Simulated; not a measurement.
# The substitutional impurity Sc_Zn in ZnS (F-43m) at charge +1, part 2 of 2

One charge state (+1) of a substitutional impurity in ZnS (F-43m), run in a cell of 54 host atoms with 1 Zn taken out and 1 Sc put in.

Plane-wave PAW DFT, r2SCAN; relaxation and single points of a defect supercell at fixed charge in a uniform background.

So far: The starting structure; Geometry, r2SCAN.

**3. Single point**

Level of this step: plane-wave PAW DFT, r2SCAN; single point of a charged defect supercell on the structure relaxed with r2SCAN; PAW set soft_1.

The relaxed structure is kept and the sampling changed to a 2×2×2 shifted mesh. This run also reports how far each state near the gap is spread.

The sampling is now a 2×2×2 shifted mesh.

Input file qp1.point/input.yaml:

```yaml
crystal:
  checkpoint: "../qp1.relax.run"
  host: checkpoint
total_charge: 1
basis:
  ecutwfc: 500
  xc_grid: 2
hamiltonian:
  xc: r2scan
  pseudopotentials: { kind: paw, paw: { folder: soft_1 } }
kpoints:
  mp_grid: { grid: [2, 2, 2], shift: [0.5, 0.5, 0.5] }
scf:
  occupations: { method: fermi_dirac, width: 0.01 }
  max_iter: 80
output:
  forces: true
  eigenvalues: true
  charged_corrections:
    epsilon: 6.09
    static_epsilon: 9.21
    defect_position: [0.666667, 0.333333, 0.666667]
  eigenstates: { localisation: true }
  populations: true
checkpoint:
  read: "../qp1.relax.run"
  write: "../qp1.point.run"
  compress: false
  write_wavefunctions: false
  write_every: 100000
```

The run is started by

```sh
> dft run input.yaml --threads 4 --pin off --max-ram 15073MiB --backend cpu --events-out ev --progress --plain --runs-dir out
```

Numbers of over 12 decimals in the logs are rounded to 6 here.

Output:

```text
[...]
crystal.checkpoint: the structure is that of <dir>, a `relax` run, at its step 4: its result, under r2scan at a charge of 1 e; 54 atoms read, 0 with a starting moment; crystal.structure_sha256 for this input is
[...]
Crystal: 54 atoms, lattice volume = 1057.178 Å³
Basis set: ecut = 500 eV, 26813 PW (Γ), exchange–correlation on 180×180×180 points (8 copies of the dense FFT grid, shifted against one another)
Bands: 296, of which v1, the nominal top of the filled ones, is band 242 counted from 1 (241 counted from 0)
Symmetry: 1 space group operations
[...]
k-points: 4 of 8 (time reversal used)
[...]
Stability of the state it starts from, as read at its close in the unpolarized treatment: not read negative (Ritz values of 1 − χ₀K, real part plus size of imaginary part, from 1.0 to 1.1, by its mixing steps under no symmetry)
[...]
SCF iter   8: F=-113127.059398 eV  HF=-113127.059398 eV  |F-HF|=6.37e-9  |Δ(HF+E_count)|=   2.12e-7  Δρ=1.89e-6  dr2=2.99e-8  dr2_τ=7.33e-10  ethr=2.07e-11  ⟨swp⟩=15.8  Hψ=8410  notcnv=0
SCF 1 converged in 8 iterations: F = -113127.059398 eV  dr2 = 2.99e-8
[...]
SCF converged after 8 iterations
Free energy (F): -113127.059398 eV
[...]
Internal energy: -113127.059398 eV  (E = F + TS)
E sigma→0 (E₀):  -113127.059398 eV
Fermi energy:    6.987652 eV
[...]
--- Forces (eV/Å), atoms counted from 1 ---
  atom   1  Zn     0.03019338     0.02607485     0.02564263
  atom   2  S     -0.03610413     0.01226336    -0.02715368
  [... 19 atoms left out ...]
  atom  22  S     -0.02936869    -0.03469307    -0.03252344
  [... 1 atom left out ...]
  atom  24  S      0.02236184     0.01927451     0.01846773
  [... 3 atoms left out ...]
  atom  28  S      0.02255688     0.01431827     0.02338443
  atom  29  Zn     0.01923774     0.03328502     0.03516677
  [... 5 atoms left out ...]
  atom  35  Zn     0.02669455     0.02703098     0.00782229
  [... 4 atoms left out ...]
  atom  40  S      0.01375932     0.01874621     0.02495969
  [... 2 atoms left out ...]
  atom  43  Zn     0.01310811     0.01759164     0.01697211
  [... 1 atom left out ...]
  atom  45  Zn     0.02571692     0.03257477     0.02785631
  [... 1 atom left out ...]
  atom  47  Sc    -0.06649117    -0.06665345    -0.07184300
  [... 5 atoms left out ...]
  atom  53  Zn     0.01295408     0.02730517     0.01007660
  [... 1 atom left out ...]
  max |Σ_I F_I| component: 1.00e-3 eV/Å
--- Charged-cell corrections in eV (Makov–Payne, q = +1.000 e, ε = 6.090 of the electrons, 9.210 with the ions) ---
[...]
E_corr1          = +0.335193  (monopole, q²α_M/2εL)
  F Makov-Payne    = n/a  (the rows are of the electrons' constant alone; dft place-levels tells what screens the charge)
[...]
--- Band table (eV) ---
[...]
[... further k-points left out ...]
--- Löwdin populations: 54 sites ---
  site symbol       q [e]
     0     Zn     10.6706
     1      S      7.1189
  [... 19 atoms left out ...]
    21      S      6.9375
  [... 1 atom left out ...]
    23      S      6.9373
  [... 3 atoms left out ...]
    27      S      6.9374
    28     Zn     10.6695
  [... 5 atoms left out ...]
    34     Zn     10.6690
  [... 4 atoms left out ...]
    39      S      6.9372
  [... 2 atoms left out ...]
    42     Zn     10.6700
  [... 1 atom left out ...]
    44     Zn     10.6693
  [... 1 atom left out ...]
    46     Sc     10.0899
  [... 5 atoms left out ...]
    52     Zn     10.6699
  [... 1 atom left out ...]
  spilling = 0.010175 (of n_electrons = 484.000000)
```

It took 2.9 min on 4 threads of Arm Neoverse V2, shared host; peak memory 7.1 GiB; 10 min of CPU time.

Under r2SCAN at a 2×2×2 shifted mesh the largest force component on this structure is 0.07 eV/Å.

From eigenstates.tsv, first k-point; energies on the run's zero. The participation number counts the atoms that a state is spread over, of 54; bands count from 0.

```
spin  band  energy (eV)  occupation  participation  largest share on  share
both   236        4.994        2.00           36.2               S10   0.04
both   237        5.117        2.00           39.1               S14   0.05
both   238        5.172        2.00           40.7                S2   0.04
both   239        5.173        2.00           40.7               S54   0.04
both   240        5.583        2.00           36.8                S8   0.04
both   241        5.584        2.00           36.8               S18   0.04
both   242        8.394        0.00            2.1              Sc47   0.68
both   243        8.394        0.00            2.1              Sc47   0.68
both   244        8.800        0.00            8.0              Sc47   0.34
both   245        8.920        0.00           15.5              Sc47   0.23
both   246        8.969        0.00            3.0              Sc47   0.57
```

Under r2SCAN at the first k-point of a 2×2×2 shifted mesh, the highest filled state is spread over 37 of 54 atoms, and the lowest empty one, 2.81 eV above it, is spread over 2 of 54 atoms.

Valence electrons by atom (Löwdin), nearest atoms first, with the excess over far atoms of the same element, which can also hold differences between inequivalent host sites (the log counts sites from 0):

```
atom  distance from the centre (Å)  electrons  excess
Sc47                          0.04     10.090       -
 S22                          2.40      6.937  -0.184
 S28                          2.44      6.937  -0.185
 S24                          2.45      6.937  -0.185
 S40                          2.45      6.937  -0.185
Zn53                          3.86     10.670  -0.001
Zn29                          3.86     10.670  -0.001
Zn45                          3.86     10.669  -0.002
```

**4. Outcome**

| Quantity | Value |
| --- | --- |
| charge | +1 |
| total moment | none, the run has no spin polarisation |
| energy gained in the first finished relaxation of this state as set up | 0.86 eV, from the randomly displaced start |
| largest displacement from the ideal sites | 0.12 Å |
| neighbours of Sc47 | S 2.43, S 2.43, S 2.43, S 2.44, Zn 3.83, Zn 3.83, Zn 3.83, Zn 3.87, Zn 3.87, Zn 3.87, Zn 3.87, Zn 3.87, Zn 3.88 Å |
| correction by place-levels, image charge and alignment (r2SCAN) | 0.29 eV |
| move of Sc47 off its site | 0.05 Å |
| highest filled state at the first k-point | spread over 37 of 54 atoms |
| lowest empty state at the first k-point | 2.81 eV above it, spread over 2 of 54 atoms |

At charge +1 the cell relaxes by 0.86 eV from its start (a figure that depends in part on that start) in its first finished relaxation; after the last one (r2SCAN) atoms stand up to 0.12 Å from the ideal sites; at the first k-point the highest filled state is spread over 37 of 54 atoms and the lowest empty one lies 2.81 eV above it. place-levels (r2SCAN) holds charge +1 at 0 μB, and puts (+1/0) at 2.69 eV above the valence top, with a gap of 2.70 eV. The energy fell by 0.865 eV from the randomly displaced start; against the sites as typed, S28 ends farthest off, by 0.12 Å, once the mean shift is taken out. Against a neutral run at the same places, place-levels reads the difference in charge as narrow (1.32 Å where it is widest against the cell, wide from 1.62 Å); the carrier so read can be that of either run. Limits: r2SCAN makes the gap too small and tends to spread out bound carriers.

[Logs are printed without paths, hosts, clocks, repeated set-up lines and the standing remarks that a program may print on its own settings, such as how far it seeks lower states.]

[Hosts, paths, dates, database ids (printed as entryN), source tags and the programs' standing remarks are cut or masked in the printed files.]

[A defect's name tells the site on which it was built; relaxed atoms can leave that site.]

[For some hosts the program warned that the k-mesh of the response run may be too coarse for force constants and the static dielectric constant; such warnings are not shown here.]
